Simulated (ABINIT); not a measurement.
# A GW chain in ABINIT: Li2HN (R3m), part 3 of 3

Aim: the G0W0 gap of Li2HN (R3m) on PBEsol, step by step.

ABINIT 10.8.3.22 (patched build); PBEsol and many-body steps on it, plane waves. Known limits of the many-body steps: not at the basis limit; coarse k mesh.

So far. Step 3 (Bands along the symmetry lines): The gap is 2.408 eV, as in the run before at this level. Step 4 (Empty states on the mesh, 4×4×4 mesh, 33 bands): On this mesh the gap is 2.408 eV.

## (5) Screening, 4×4×4 mesh, 29 bands, screening to 98 eV

The RPA dielectric matrix is built and inverted for each q.

This step: RPA screening on PBEsol, plane waves, norm-conserving pseudopotentials.

run.abi reads:

```
acell 3*1.0 Angstrom
rprim 
  1.801550854310 1.040125870694 3.032341226900
  -1.801550854310 1.040125870694 3.032341226900
  0.000000000000 -2.080251741389 3.032341226900
ntypat 3
znucl 3 1 7
natom 4
typat 1 1 2 3
xred 
  0.282210000000 0.282210000000 0.282210000000
  0.747246000000 0.747246000000 0.747246000000
  0.088517000000 0.088517000000 0.088517000000
  0.975026000000 0.975026000000 0.975026000000
pp_dirpath "pseudos"
pseudos "Li.upf, H.upf, N.upf"
ecut 36
ngkpt 4 4 4
nshiftk 1
shiftk 0 0 0
kptopt 1
chksymbreak 0
istwfk *1
occopt 1
irdwfk 1
optdriver 3
nband 29
ecuteps 3.6
inclvkb 2
awtr 1
symchi 1
indata_prefix "in"
outdata_prefix "out"
tmpdata_prefix "tmp"
```

Command:

```console
$ abinit run.abi > log
```

Numbers of over 12 decimals in the logs are rounded to 6 here.

What it wrote:

```text
.Version 10.8.3.22 of ABINIT. v10.8.2 released Aug 2026.

 Symmetries : space group R3 m (#160); Bravais hR (rhombohedral)
[... echo of the input left out ...]
== DATASET  1 ==================================================================
-   mpi_nproc: 1, omp_nthreads: -1 (-1 if OMP is not activated)

--- !DatasetInfo
iteration_state: {dtset: 1, }
dimensions: {natom: 4, nkpt: 13, mband: 29, nsppol: 1, nspinor: 1, nspden: 1, mpw: 2393, }
cutoff_energies: {ecut:  36.0, pawecutdg:  -1.0, }
electrons: {nelect:   1.20000000E+01, charge:   0.00000000E+00, occopt:   1.00000000E+00, tsmear:   1.00000000E-02, }

 SCREENING: Calculation of the susceptibility and dielectric matrices

 Based on a program developped by R.W. Godby, V. Olevano, G. Onida, and L. Reining.
 Incorporated in ABINIT by V. Olevano, G.-M. Rignanese, and M. Torrent.
.Using double precision arithmetic ; gwpc =  8

[... cell and pseudopotentials left out ...]
--------------------------------------------------------------------------------

 ==== K-mesh for the wavefunctions ====
 Number of points in the irreducible wedge :    13
[... list of points left out ...]
 Together with  6 symmetry operations and time-reversal symmetry
 yields    64 points in the full Brillouin Zone.

 ==== Q-mesh for the screening function ====
 Number of points in the irreducible wedge :    13
[... list of points left out ...]
 Together with  6 symmetry operations and time-reversal symmetry
 yields    64 points in the full Brillouin Zone.

 setmesh: FFT mesh size selected  =    25x   25x   25
          total number of points  =        15625

 vcoul_init : cutoff-mode = AUXILIARY_FUNCTION
 q-points for optical limit:   1
     1)      0.000010    0.000020    0.000030

- screening: taking advantage of time-reversal symmetry
- Maximum band index for partially occupied states nbvw = 6
- Remaining bands to be divided among processors   nbcw = 23
- Number of bands treated by each node ~23

 Number of electrons calculated from density =   12.0000; Expected =   12.0000
 average of density, n =  0.052158
 r_s =    1.6603
 omega_plasma =   22.0301 [eV]

 calculating chi0 at frequencies [eV] :
  1    0.000000E+00    0.000000E+00
  2    0.000000E+00    2.203013E+01

--------------------------------------------------------------------------------
  q-point number  1        q = ( 0.000000, 0.000000, 0.000000) [r.l.u.]
--------------------------------------------------------------------------------
[... chi0 elements left out ...]
 For q-point:  0.000010 0.000020 0.000030
  dielectric constant =   3.6441
  dielectric constant without local fields =   4.1439

  Average fulfillment of the sum rule on Im[epsilon] for q-point    1 :     41.26  [%]
[... wings left out ...]
  q-point number  2        q = ( 0.250000, 0.000000, 0.000000) [r.l.u.]
--------------------------------------------------------------------------------
[... chi0 elements left out ...]
  Average fulfillment of the sum rule on Im[epsilon] for q-point    2 :     61.60  [%]

 [... 11 further q-points ...]
```

This step gave:

```
ε∞ with local fields, on this mesh, along the program's q direction : 3.644
the same without local fields                                       : 4.144
plasma frequency                                                    : 22.03 eV
plane waves in the screening matrix                                 : 65
```

Local fields lower ε∞ by 12 %. On a Γ-centred mesh this coarse the value itself is usually too large, while a short band sum pulls it down.

## (6) Self-energy, 4×4×4 mesh, 29 bands, screening to 98 eV

The self-energy is evaluated for the states that the input lists, and the levels follow from it, in one-shot runs by the linearised quasiparticle equation.

This step: G0W0 on PBEsol, plane waves, norm-conserving pseudopotentials.

run.abi, as its differences from that of step 5:

```diff
@@ -25,8 +25,15 @@
 irdwfk 1
-optdriver 3
+optdriver 4
 nband 29
+gwcalctyp 0
+ecutsigx 36
+symsigma 1
+nkptgw 1
+kptgw 
+  0.0000000000 0.0000000000 0.0000000000
+bdgw 
+  5 8
 ecuteps 3.6
-inclvkb 2
-awtr 1
-symchi 1
+irdscr 1
+ppmodel 1
 indata_prefix "in"
```

Command:

```console
$ abinit run.abi > log
```

What it wrote:

```text
.Version 10.8.3.22 of ABINIT. v10.8.2 released Aug 2026.

 Symmetries : space group R3 m (#160); Bravais hR (rhombohedral)
[... echo of the input left out ...]
== DATASET  1 ==================================================================
-   mpi_nproc: 1, omp_nthreads: -1 (-1 if OMP is not activated)

--- !DatasetInfo
iteration_state: {dtset: 1, }
dimensions: {natom: 4, nkpt: 13, mband: 29, nsppol: 1, nspinor: 1, nspden: 1, mpw: 2393, }
cutoff_energies: {ecut:  36.0, pawecutdg:  -1.0, }
electrons: {nelect:   1.20000000E+01, charge:   0.00000000E+00, occopt:   1.00000000E+00, tsmear:   1.00000000E-02, }

 SIGMA: Calculation of the GW corrections

 Based on a program developped by R.W. Godby, V. Olevano, G. Onida, and L. Reining.
 Incorporated in ABINIT by V. Olevano, G.-M. Rignanese, and M. Torrent.
.Using double precision arithmetic ; gwpc =  8

[... cell and pseudopotentials left out ...]
--------------------------------------------------------------------------------

 ==== K-mesh for the wavefunctions ====
 Number of points in the irreducible wedge :    13
[... list of points left out ...]
 Together with  6 symmetry operations and time-reversal symmetry
 yields    64 points in the full Brillouin Zone.

 ==== Q-mesh for screening function ====
 Number of points in the irreducible wedge :    13
[... list of points left out ...]
 Together with  6 symmetry operations and time-reversal symmetry
 yields    64 points in the full Brillouin Zone.

 vcoul_init : cutoff-mode = AUXILIARY_FUNCTION
 q-points for optical limit:   1
     1)      0.000010    0.000020    0.000030
 setmesh: FFT mesh size selected  =    40x   40x   40
          total number of points  =        64000

 Number of electrons calculated from density =   12.0000; Expected =   12.0000
 average of density, n =  0.052158
 r_s =    1.6603
 omega_plasma =   22.0301 [eV]

 === KS Band Gaps ===
  >>>> For spin  1
   Minimum direct gap =   2.4084 [eV], located at k-point      :   0.0000  0.0000  0.0000
   Fundamental gap    =   2.4084 [eV], Top of valence bands at :   0.0000  0.0000  0.0000
                                       Bottom of conduction at :   0.0000  0.0000  0.0000
 SIGMA fundamental parameters:
 PLASMON POLE MODEL  1
 number of plane-waves for SigmaX                 2373
 number of plane-waves for SigmaC and W             65
 number of plane-waves for wavefunctions          2373
 number of bands                                    29
 number of independent spin polarizations            1
 number of spinorial components                      1
 number of k-points in IBZ                          13
 number of q-points in IBZ                          13
 number of symmetry operations                       6
 number of k-points in BZ                           64
 number of q-points in BZ                           64
 number of frequencies for dSigma/dE                 9
 frequency step for dSigma/dE [eV]                0.25
 number of omega for Sigma on real axis              0
 max omega for Sigma on real axis  [eV]           0.00
 zcut for avoiding poles [eV]                     0.10

 EPSILON^-1 parameters (SCR file):
 dimension of the eps^-1 matrix on file             65
 dimension of the eps^-1 matrix used                65
 number of plane-waves for wavefunctions          2373
 number of bands                                    29
 number of q-points in IBZ                          13
 number of frequencies                               2
 number of real frequencies                          1
 number of imag frequencies                          1

 matrix elements of self-energy operator (all in [eV])

 Perturbative Calculation

--- !SelfEnergy_ee
iteration_state: {dtset: 1, }
kpoint     : [   0.000,    0.000,    0.000, ]
spin       : 1
KS_gap     :    2.408
QP_gap     :    3.880
Delta_QP_KS:    1.472
data: !SigmaeeData |
     Band     E0 <VxcDFT>   SigX SigC(E0)      Z dSigC/dE  Sig(E)    E-E0       E
        5   1.344 -15.942 -19.982   3.460   0.774  -0.292 -16.391  -0.449   0.895
        6   1.344 -15.942 -19.982   3.460   0.774  -0.292 -16.391  -0.449   0.895
        7   3.753 -10.253  -5.816  -3.190   0.820  -0.219  -9.230   1.023   4.775
        8   8.129  -9.332  -4.079  -3.574   0.825  -0.213  -7.947   1.384   9.513

== END DATASET(S) ==============================================================
================================================================================

 -outvars: echo values of variables after computation  --------
           etotal      0.0000000000E+00
            nband          29
             nkpt          13
          spgroup         160
 [... the other variables as echoed above ...]

 Calculation completed.
```

Numbers from this step:

```yaml
g0w0_gap_on_the_points_computed: 3.880 eV
starting_gap_on_the_mesh: 2.408 eV
k_of_the_valence_top: 0, 0, 0
k_of_the_conduction_bottom: 0, 0, 0
z_at_the_valence_top: 0.774
z_at_the_conduction_bottom: 0.82
least_direct_g0w0_gap_on_the_computed_points: 3.880 eV
```

The gap on the mesh goes from 2.41 eV to 3.88 eV, a correction of +1.47 eV.

Limits: finite bands, cutoff and mesh; coarse k mesh. v1 is the top filled band, c1 the lowest empty one. Levels before and after the correction, in eV, zero at the valence-band top of each column:

```csv
,conduction bottom,valence top
Kohn-Sham,2.41,0.00
G0W0,3.88,0.00
```

```csv
,level,energy (eV)
Kohn-Sham,Γ v2-v1,0.000
Kohn-Sham,Γ c1,2.408
Kohn-Sham,Γ c2,6.784
G0W0,Γ v2-v1,0.000
G0W0,Γ c1,3.880
G0W0,Γ c2,8.618
```

## (8) Results

```json
{"PBEsol gap": "2.41 eV, direct", "G0W0 gap on the mesh": "3.88 eV", "GW settings": "4×4×4 mesh, 29 bands, screening to 98 eV, Godby-Needs plasmon pole", "known limits": "not at the basis limit; coarse k mesh"}
```

In words: G0W0 moves the gap on the mesh from 2.41 eV to 3.88 eV (+1.47 eV), with Z of 0.77 and 0.82 at the edges. Local fields lower the RPA ε∞ on this mesh from 4.14 to 3.64; a Γ-centred mesh this coarse tends to raise both, most where the direct gap is narrow, while a short band sum lowers them. Only 1 of the mesh's irreducible points was corrected, so a valley elsewhere could overtake. The dearest step here is «ground state». Bands and cutoff are finite, so the gap is not at the basis limit. The miss can reach some tenths of an eV and take either sign; the mesh is an error of its own. In the G0W0 run levels were corrected at 1 k point alone, so a gap called «on the mesh» is the least over those, and an edge elsewhere would be missed. The 4×4×4 mesh is coarse for this cell, which bears on the long-range parts of exchange and screening.

[Paths, hosts, dates, memory and timing lines, banners, echoed tables and standing remarks are left out of the program output.]

[Logs are printed without paths, hosts, clocks, repeated set-up lines and the standing remarks that a program may print on its own settings, such as how far it seeks lower states.]

[Runs of the session that timed out or met a known fault of the program may be left out.]

[Hosts, paths, dates, database ids (printed as entryN), source tags and the programs' standing remarks are cut or masked in the printed files.]

[G0W0 gaps are taken among the corrected bands and points alone; a level outside them can change the order at an edge.]

[Where the unnamed code stands beside ABINIT at settings called matched, ABINIT's density can come from a denser mesh and the files from another edition; pairs whose starting gaps differed by over 0.03 eV were left out, so agreement reads better than it is.]
